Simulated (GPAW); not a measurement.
# Li K ELNES/XANES of LiCuO2 (C2/m) from DFT, part 3 of 3

Aim: the dependence of the Li K near-edge features of LiCuO2 (C2/m) on volume.

GPAW 26.7.0; X-ray absorption from dipole matrix elements to empty bands, plane-wave PAW LDA+U.

So far. Step 4 (Spectrum with FCH, Li atom 4): The hole costs E(hole) − E(ground) = 47.71 eV, and the lowest empty level of the hole cell on the spectrum's mesh lies at 4.05 eV, which puts the zero at 51.76 eV. The tabulated edge of the element is 54.7 eV. The functional and the charged cell's background leave an error in such absolute values: in the free atom LDA prices this hole 1.0 eV below PBE (computed apart), and PBE is itself good to a few eV.

## 7. Supercell without a hole, the energy reference

Level of this step: plane-wave PAW DFT, LDA+U, self-consistent field (GPAW).

The cell changes for the next run, so it gets a reference energy of its own.

The cell differs from the one that the last finished run ended in (a 5.284 → 5.500 Å, b 5.589 → 5.818 Å, c 6.011 → 6.257 Å).

scf.py reads:

```python
import numpy as np
from ase import Atoms
from ase.parallel import parprint, paropen
from gpaw import GPAW, PW, FermiDirac, Mixer, MixerDif, setup_paths
from gpaw.test import gen
setup_paths.insert(0, '.')
gen('Li', name='nch1s', xcname='LDA', corehole=(1, 0, 0), write_xml=True)
from gpaw.mpi import world
world.barrier()

atoms = Atoms('Cu4O8Li4',
    cell=[[0, -5.50008899, 0],
     [5.81772348, 0, 0],
     [-2.76174658, 2.7500445, 4.89464637]],
    scaled_positions=[[0, 0, 0],
     [0.25, 0.5, 0],
     [0.5, 0, 0],
     [0.75, 0.5, 0],
     [0.1260721, 0.57527705, 0.2521442],
     [0.3760721, 0.07527705, 0.2521442],
     [0.6260721, 0.57527705, 0.2521442],
     [0.8760721, 0.07527705, 0.2521442],
     [0.3739279, 0.42472295, 0.7478558],
     [0.6239279, 0.92472295, 0.7478558],
     [0.8739279, 0.42472295, 0.7478558],
     [0.1239279, 0.92472295, 0.7478558],
     [0.25, 0, 0.5],
     [0.5, 0.5, 0.5],
     [0.75, 0, 0.5],
     [0, 0.5, 0.5]],
    magmoms=[1.0, 1.0, 1.0, 1.0, 0.0, 0.0, 0.0, 0.0, 0.0, 0.0, 0.0, 0.0, 0.0, 0.0, 0.0, 0.0],
    pbc=True)
atoms.calc = calc = GPAW(legacy_gpaw=True, mode=PW(500), xc='LDA', setups={'Cu': ':d,7', 12: 'nch1s'},
    kpts={'size': (3, 3, 3), 'gamma': True}, occupations=FermiDirac(0.02),
    charge=0, mixer=MixerDif(0.05, 8, 50), maxiter=150,
    convergence={'density': 0.0001}, txt='scf.txt')
energy = atoms.get_potential_energy() + calc.get_reference_energy()
ef = calc.get_fermi_level()
out = dict(energy=energy, fermi=ef, forces=atoms.get_forces().tolist(), magmoms=atoms.get_magnetic_moments().tolist())
parprint(f'all-electron energy {energy:.4f} eV, Fermi level {ef:.4f} eV')
ev = np.array([[calc.get_eigenvalues(k, s) for k in range(len(calc.get_ibz_k_points()))] for s in range(calc.get_number_of_spins())])
out['homo'], out['lumo'], out['counts'] = ev[ev < ef].max(), ev[ev > ef].min(), sorted(set((ev < ef).sum((0, 2)).tolist()))
out['filled'] = (ev[:, 0] < ef).sum(1).tolist()
import json
with paropen('out.json', 'w') as f:
    json.dump(out, f)
```

Run with:

```sh
$ OMP_NUM_THREADS=1 mpirun -n 2 gpaw python scf.py
```

Numbers of over 12 decimals in the logs are rounded to 6 here.

The program printed:

```text
Input parameters:
  convergence: {density: 0.0001}
  kpts: {gamma: True,
         size: (3, 3, 3)}
  maxiter: 150
  mixer: {backend: pulay,
          beta: 0.05,
          method: difference,
          nmaxold: 8,
          weight: 50}
  mode: {ecut: 500.0,
         name: pw}
  occupations: {fixmagmom: False,
                name: fermi-dirac,
                width: 0.02}
  setups: {12: nch1s,
           Cu: :d,7}

[...]
2s(1) :    -0.105610     0.995217
*s    :     0.894390
2p(0) :    -0.041382     0.995581
*p    :     0.958618
*d    :     0.000000
--------------------------------

Diagonalizing with gridspacing h=0.050

state   all-electron     PAW
-------------------------------
2s:      -0.105610    -0.105589
2p:      -0.041382    -0.041286
*d:                    0.026692
*f:                    0.061621
-------------------------------
all-electron energy -196912.2319 eV, Fermi level 2.8597 eV
[key lines of the parts left out:]
Converged after 17 iterations.
Dipole moment: (0.000000, -0.002772, -0.000000) |e|*Ang
Free energy:    -86.143984
Fermi level: 2.85975
```

Wall time 2.1 min (2 MPI ranks of Arm Neoverse V1, shared host); peak memory 0.45 GiB.

Reference energy: -196912.232 eV with the cores included.

## 8. Spectrum with FCH, Li atom 4

Shorter bonds are expected to push antibonding states and scattering resonances up, and longer ones down; the cell is scaled to test that.

Changed against the first core-hole run: volume scale from 1 to 1.06.

xas.py reads:

```python
import numpy as np
from ase import Atoms
from ase.parallel import parprint, paropen
from gpaw import GPAW, PW, FermiDirac, Mixer, MixerDif, setup_paths
from gpaw.test import gen
setup_paths.insert(0, '.')
gen('Li', name='fch1s', xcname='LDA', corehole=(1, 0, 1), write_xml=True)
from gpaw.mpi import world
world.barrier()

atoms = Atoms('Cu4O8Li4',
    cell=[[0, -5.50008899, 0],
     [5.81772348, 0, 0],
     [-2.76174658, 2.7500445, 4.89464637]],
    scaled_positions=[[0, 0, 0],
     [0.25, 0.5, 0],
     [0.5, 0, 0],
     [0.75, 0.5, 0],
     [0.1260721, 0.57527705, 0.2521442],
     [0.3760721, 0.07527705, 0.2521442],
     [0.6260721, 0.57527705, 0.2521442],
     [0.8760721, 0.07527705, 0.2521442],
     [0.3739279, 0.42472295, 0.7478558],
     [0.6239279, 0.92472295, 0.7478558],
     [0.8739279, 0.42472295, 0.7478558],
     [0.1239279, 0.92472295, 0.7478558],
     [0.25, 0, 0.5],
     [0.5, 0.5, 0.5],
     [0.75, 0, 0.5],
     [0, 0.5, 0.5]],
    magmoms=[1.0, 1.0, 1.0, 1.0, 0.0, 0.0, 0.0, 0.0, 0.0, 0.0, 0.0, 0.0, 0.0, 0.0, 0.0, 0.0],
    pbc=True)
atoms.calc = calc = GPAW(legacy_gpaw=True, mode=PW(500), xc='LDA', setups={'Cu': ':d,7', 12: 'fch1s'},
    kpts={'size': (3, 3, 3), 'gamma': True}, occupations=FermiDirac(0.02),
    charge=0, mixer=MixerDif(0.05, 8, 50), maxiter=150,
    convergence={'density': 0.0001}, txt='scf.txt')
energy = atoms.get_potential_energy() + calc.get_reference_energy()
ef = calc.get_fermi_level()
out = dict(energy=energy, fermi=ef, forces=atoms.get_forces().tolist(), magmoms=atoms.get_magnetic_moments().tolist())
parprint(f'all-electron energy {energy:.4f} eV, Fermi level {ef:.4f} eV')
ev = np.array([[calc.get_eigenvalues(k, s) for k in range(len(calc.get_ibz_k_points()))] for s in range(calc.get_number_of_spins())])
out['homo'], out['lumo'], out['counts'] = ev[ev < ef].max(), ev[ev > ef].min(), sorted(set((ev < ef).sum((0, 2)).tolist()))
out['filled'] = (ev[:, 0] < ef).sum(1).tolist()

from ase.units import Ha
from gpaw.xas import dipole_matrix_elements
nb = int(calc.get_number_of_electrons() / 2) + 96
top, nb = nb, nb + 8 + nb // 12
nscf = calc.fixed_density(kpts={'size': (3, 3, 3), 'gamma': True}, nbands=nb,
    convergence={'bands': top, 'eigenstates': 1e-5}, maxiter=60, txt='nscf.txt')
cell = atoms.cell.array
ops = [cell.T @ U.T @ np.linalg.inv(cell.T) for U in nscf.wfs.kd.symmetry.op_scc]
filled = [48, 48]  # bands filled in the ground state, by spin
E = np.arange(-6, 34, 0.1)
fwhm = np.interp(E, [4, 25], [0.9, 3.5])
Y, X, zero, highest = 0, 0, 1e9, 1e9
for spin in range(nscf.get_number_of_spins()):
    wfs = nscf.wfs
    A = dipole_matrix_elements(wfs.setups[12])
    eps = np.zeros((wfs.kd.nibzkpts, nb))
    d = np.zeros((3, A.shape[1], wfs.kd.nibzkpts, nb), complex)
    for kpt in wfs.kpt_u:
        if kpt.s == spin and 12 in kpt.P_ani:
            eps[kpt.k] = kpt.eps_n * Ha
            d[:, :, kpt.k] = (kpt.weight * wfs.nspins / 2) ** 0.5 * np.inner(A, kpt.P_ani[12])
    world.sum(eps)
    world.sum(d)
    T = np.einsum('amkn,bmkn->abkn', d, d.conj()).real
    T = sum(np.einsum('ai,ijkn,bj->abkn', R, T, R) for R in ops) / len(ops)
    empty = np.ones_like(eps, bool) & (np.arange(nb) >= filled[spin])
    zero, highest = min(zero, eps[empty].min()), min(highest, eps[:, top - 1].min())
    lines = [(eps, T, empty)] if spin == 0 else lines + [(eps, T, empty)]
for eps, T, empty in lines:
    f = np.einsum('aakn->akn', T).reshape(3, -1)
    x = eps.ravel() - zero
    w = np.interp(x, E, fwhm) / 2.35482
    g = np.exp(-0.5 * ((E[:, None] - x) / w) ** 2) / (w * (2 * np.pi) ** 0.5)
    Y = Y + (f * empty.ravel()) @ g.T
    X = X + (f * ~empty.ravel()) @ g.T
out.update(E=E.round(2).tolist(), xas=Y.tolist(), xes=X.tolist(), zero=zero, valid=highest - zero, nk=len(eps), nb=nb)
for i in range(0, len(E), 10):
    parprint(f'{E[i]:7.2f}', *(f'{v:10.3e}' for v in Y[:, i]))
import json
with paropen('out.json', 'w') as f:
    json.dump(out, f)
```

Run with:

```sh
$ OMP_NUM_THREADS=1 mpirun -n 2 gpaw python xas.py
```

The program printed:

```text
Input parameters:
  convergence: {density: 0.0001}
  kpts: {gamma: True,
         size: (3, 3, 3)}
  maxiter: 150
  mixer: {backend: pulay,
          beta: 0.05,
          method: difference,
          nmaxold: 8,
          weight: 50}
  mode: {ecut: 500.0,
         name: pw}
  occupations: {fixmagmom: False,
                name: fermi-dirac,
                width: 0.02}
  setups: {12: fch1s,
           Cu: :d,7}

[...]
2s:      -0.451969    -0.451984
2p:      -0.373048    -0.373160
*d:                   -0.093511
*f:                   -0.020693
-------------------------------
all-electron energy -196863.7750 eV, Fermi level 2.9840 eV
  -6.00  1.285e-58  3.162e-58  3.344e-59
  -5.00  2.918e-42  7.201e-42  7.769e-43
  -4.00  7.158e-29  1.776e-28  2.018e-29
  -3.00  1.957e-18  4.890e-18  6.287e-19
[...]
32.00  2.739e-03  3.117e-03  2.145e-03
  33.00  2.772e-03  2.856e-03  2.192e-03
[key lines of the parts left out:]
Converged after 22 iterations.
Dipole moment: (0.000000, 0.524030, -0.000000) |e|*Ang
Free energy:   -105.075642
Fermi level: 2.98395
```

The job ended after 6.4 min (2 MPI ranks; peak memory 0.69 GiB).

```
E (eV)  first run  this run
  -2.0       0.00      0.00
  -1.0       0.00      0.00
   0.0       0.13      0.12
   1.0       0.11      0.11
   2.0       0.00      0.00
   3.0       0.00      0.00
   4.0       0.01      0.02
   5.0       0.29      0.35
   6.0       1.45      1.63
   7.0       2.14      2.35
   8.0       2.85      3.15
   9.0       3.52      3.38
  10.0       2.37      2.13
  11.0       1.57      1.43
  12.0       0.93      0.83
  13.0       0.81      0.87
  14.0       0.96      0.96
  15.0       0.86      0.77
  16.0       0.62      0.54
  17.0       0.43      0.39
  18.0       0.35      0.35
  19.0       0.36      0.38
  20.0       0.38      0.39
  21.0       0.38      0.39
  22.0       0.39      0.41
  23.0       0.41      0.43
  24.0       0.41      0.42
  25.0       0.40      0.40
  26.0       0.38      0.40
  27.0       0.38      0.41
  28.0       0.39      0.44
  29.0       0.42      0.46
  30.0       0.43      0.47
  31.0       0.44      0.47
  32.0       0.44      0.46
```

Against the first run the r.m.s. difference is 9 %. The highest intensity below 16 eV goes from 8.8 eV (3.55) to 8.6 eV (3.59).

The photon energy of the zero moves by +0.00 eV.

## 9. Reference energy of the supercell

The cell changes for the next run, so it gets a reference energy of its own.

The cell differs from the one that the last finished run ended in (a 5.500 → 5.551 Å, b 5.818 → 5.872 Å, c 6.257 → 6.315 Å).

Changes to scf.py since step 7:

```diff
@@ -11,5 +11,5 @@
 atoms = Atoms('Cu4O8Li4',
-    cell=[[0, -5.50008899, 0],
-     [5.81772348, 0, 0],
-     [-2.76174658, 2.7500445, 4.89464637]],
+    cell=[[0, -5.55149467, 0],
+     [5.87209788, 0, 0],
+     [-2.78755879, 2.77574734, 4.94039338]],
     scaled_positions=[[0, 0, 0],
```

Run with:

```sh
$ OMP_NUM_THREADS=1 mpirun -n 2 gpaw python scf.py
```

The program printed:

```text
Input parameters:
  convergence: {density: 0.0001}
  kpts: {gamma: True,
         size: (3, 3, 3)}
  maxiter: 150
  mixer: {backend: pulay,
          beta: 0.05,
          method: difference,
          nmaxold: 8,
          weight: 50}
  mode: {ecut: 500.0,
         name: pw}
  occupations: {fixmagmom: False,
                name: fermi-dirac,
                width: 0.02}
  setups: {12: nch1s,
           Cu: :d,7}

[...]
2s(1) :    -0.105610     0.995217
*s    :     0.894390
2p(0) :    -0.041382     0.995581
*p    :     0.958618
*d    :     0.000000
--------------------------------

Diagonalizing with gridspacing h=0.050

state   all-electron     PAW
-------------------------------
2s:      -0.105610    -0.105589
2p:      -0.041382    -0.041286
*d:                    0.026692
*f:                    0.061621
-------------------------------
all-electron energy -196911.8377 eV, Fermi level 2.5767 eV
[key lines of the parts left out:]
Converged after 17 iterations.
Dipole moment: (0.000000, -0.002653, 0.000000) |e|*Ang
Free energy:    -85.749738
Fermi level: 2.57671
```

Elapsed: 2.1 min, on 2 MPI ranks; peak memory 0.46 GiB.

Reference energy: -196911.838 eV with the cores included.

## 10. Spectrum with FCH, Li atom 4

Shorter bonds are expected to push antibonding states and scattering resonances up, and longer ones down; the cell is scaled to test that.

Changed against the first core-hole run: volume scale from 1 to 1.09.

Changes to xas.py since step 8:

```diff
@@ -11,5 +11,5 @@
 atoms = Atoms('Cu4O8Li4',
-    cell=[[0, -5.50008899, 0],
-     [5.81772348, 0, 0],
-     [-2.76174658, 2.7500445, 4.89464637]],
+    cell=[[0, -5.55149467, 0],
+     [5.87209788, 0, 0],
+     [-2.78755879, 2.77574734, 4.94039338]],
     scaled_positions=[[0, 0, 0],
@@ -46,3 +46,3 @@
 from gpaw.xas import dipole_matrix_elements
-nb = int(calc.get_number_of_electrons() / 2) + 96
+nb = int(calc.get_number_of_electrons() / 2) + 99
 top, nb = nb, nb + 8 + nb // 12
```

Run with:

```sh
$ OMP_NUM_THREADS=1 mpirun -n 2 gpaw python xas.py
```

The program printed:

```text
Input parameters:
  convergence: {density: 0.0001}
  kpts: {gamma: True,
         size: (3, 3, 3)}
  maxiter: 150
  mixer: {backend: pulay,
          beta: 0.05,
          method: difference,
          nmaxold: 8,
          weight: 50}
  mode: {ecut: 500.0,
         name: pw}
  occupations: {fixmagmom: False,
                name: fermi-dirac,
                width: 0.02}
  setups: {12: fch1s,
           Cu: :d,7}

[...]
2s:      -0.451969    -0.451984
2p:      -0.373048    -0.373160
*d:                   -0.093511
*f:                   -0.020693
-------------------------------
all-electron energy -196863.0336 eV, Fermi level 2.6320 eV
  -6.00  1.239e-58  3.195e-58  2.754e-59
  -5.00  2.805e-42  7.290e-42  6.522e-43
  -4.00  6.821e-29  1.801e-28  1.748e-29
  -3.00  1.820e-18  4.932e-18  5.662e-19
[...]
32.00  2.844e-03  3.095e-03  2.211e-03
  33.00  2.869e-03  2.837e-03  2.323e-03
[key lines of the parts left out:]
Converged after 52 iterations.
Dipole moment: (-0.000000, 0.523018, -0.000000) |e|*Ang
Free energy:   -104.334231
Fermi level: 2.63199
```

Elapsed: 9.9 min, on 2 MPI ranks; peak memory 0.7 GiB; 20 min of CPU time.

```
E (eV)  first run  this run
  -2.0       0.00      0.00
  -1.0       0.00      0.00
   0.0       0.13      0.09
   1.0       0.11      0.13
   2.0       0.00      0.01
   3.0       0.00      0.00
   4.0       0.01      0.02
   5.0       0.29      0.30
   6.0       1.45      1.54
   7.0       2.14      2.42
   8.0       2.85      3.16
   9.0       3.52      3.40
  10.0       2.37      2.16
  11.0       1.57      1.45
  12.0       0.93      0.83
  13.0       0.81      0.89
  14.0       0.96      0.96
  15.0       0.86      0.76
  16.0       0.62      0.53
  17.0       0.43      0.38
  18.0       0.35      0.36
  19.0       0.36      0.38
  20.0       0.38      0.39
  21.0       0.38      0.40
  22.0       0.39      0.42
  23.0       0.41      0.44
  24.0       0.41      0.43
  25.0       0.40      0.41
  26.0       0.38      0.41
  27.0       0.38      0.43
  28.0       0.39      0.46
  29.0       0.42      0.48
  30.0       0.43      0.49
  31.0       0.44      0.49
  32.0       0.44      0.47
```

Against the first run the r.m.s. difference is 9 %. The highest intensity below 16 eV goes from 8.8 eV (3.55) to 8.6 eV (3.61).

The photon energy of the zero moves by -0.11 eV.

## 11. The volumes side by side

```csv
volume,nearest distance (Å),shift of the zero (eV),maximum 1 (eV above own zero),maximum 2 (eV above own zero),maximum 3 (eV above own zero)
0.94,2.066,-0.01,0.4,9.1,14.6
1,2.109,+0.00,0.4,8.8,14.1
1.06,2.150,+0.00,0.5,8.6,13.8
1.09,2.170,-0.11,0.6,8.6,13.7
```

The curves, each shifted by its zero's change so that they share one photon-energy axis, counted from the zero at V × 1:

```
E (eV)  V × 0.94  V × 1  V × 1.06  V × 1.09
  -2.0      0.00   0.00      0.00      0.00
  -1.0      0.00   0.00      0.00      0.00
   0.0      0.14   0.13      0.12      0.11
   1.0      0.12   0.11      0.11      0.11
   2.0      0.00   0.00      0.00      0.00
   3.0      0.00   0.00      0.00      0.00
   4.0      0.00   0.01      0.02      0.03
   5.0      0.21   0.29      0.35      0.37
   6.0      1.28   1.45      1.63      1.71
   7.0      1.92   2.14      2.35      2.45
   8.0      2.53   2.85      3.15      3.28
   9.0      3.47   3.52      3.38      3.27
  10.0      2.75   2.37      2.13      2.07
  11.0      1.72   1.57      1.43      1.36
  12.0      1.08   0.93      0.83      0.81
  13.0      0.78   0.81      0.87      0.91
  14.0      0.91   0.96      0.96      0.95
  15.0      0.93   0.86      0.77      0.73
  16.0      0.72   0.62      0.54      0.51
  17.0      0.51   0.43      0.39      0.37
  18.0      0.37   0.35      0.35      0.36
  19.0      0.34   0.36      0.38      0.39
  20.0      0.37   0.38      0.39      0.39
  21.0      0.38   0.38      0.39      0.40
  22.0      0.38   0.39      0.41      0.43
  23.0      0.39   0.41      0.43      0.44
  24.0      0.40   0.41      0.42      0.43
  25.0      0.40   0.40      0.40      0.41
  26.0      0.37   0.38      0.40      0.41
  27.0      0.36   0.38      0.41      0.43
  28.0      0.36   0.39      0.44      0.46
  29.0      0.37   0.42      0.46      0.48
  30.0      0.39   0.43      0.47      0.49
  31.0      0.41   0.44      0.47      0.48
  32.0      0.41   0.44      0.46      0.47
```

## 12. Summary of results

| Property | Result |
| --- | --- |
| absorber and edge | Li K, atom 4 of the ground-state input (counted from 1) |
| surroundings | 4 O at 2.11 Å and 2 O at 2.12 Å (distorted octahedral, site symmetry 2/m) |
| highest intensity below 16 eV | 8.8 eV above the zero, height 3.55 |
| photon energy of the zero (spin-polarised hole, raw) | 51.8 eV (LDA puts this hole about 1 eV below PBE, itself good to a few eV) |

What this shows: From V × 0.94 to V × 1.09 the nearest distance grows by 0.104 Å and the zero moves by -0.10 eV. Above their own zero, the maxima move from 0.4 to 0.6 eV, from 9.1 to 8.6 eV and from 14.6 to 13.7 eV. The one highest in energy moves most, in the direction that the rule ΔE·R² ≈ constant for scattering resonances gives. The Li K edge of atom 4, with 4 O at 2.11 Å and 2 O at 2.12 Å (distorted octahedral, site symmetry 2/m), has its highest intensity of the first 16 eV at 8.8 eV above the zero, near 61 eV in photon energy (LDA puts this hole about 1 eV below PBE, itself good to a few eV), 3.6 times the mean level of the first 20 eV (Gaussian full width 0.9 eV up to 4 eV, rising linearly to 3.5 eV at 25 eV). At the Li K edge of atom 4 polarisation matters most near 9.4 eV, where the curves differ by 2.9 on this scale. The hole lies in one spin channel, while the script sums the empty states of both and takes the lower zero; where the two channels are split, this blurs and shifts the curve. The starting moments shrank to 0.00 μB or less, so this is hardly a magnetic state. The holes are only 5.4 Å apart, so the shape is probably not converged with cell size; no larger cell was run here. The mesh is coarse (0.45 Å⁻¹ between points), so small maxima may be mesh ripples. Lifetime broadening is put in by hand, and intensities beyond about 20 eV depend on it and on the partial waves; weight that the partial waves miss at high energy is lost. The structure is a computed Materials Project entry and may be a hypothetical form.

[Banner, clock and machine lines of the logs are left out without a mark of their own.]

[Logs are printed without paths, hosts, clocks, repeated set-up lines and the standing remarks that a program may print on its own settings, such as how far it seeks lower states.]

[Hosts, paths, dates, database ids (printed as entryN), source tags and the programs' standing remarks are cut or masked in the printed files.]

[Lists of maxima count a maximum above −3 eV only where it reaches 4 % of the highest in the window and stands out from its surroundings by 2 % of it (1.5 % where it reaches 55 %); shoulders and weaker maxima are passed over, and of the rest the first, up to two pre-edge ones and the few strongest are named.]
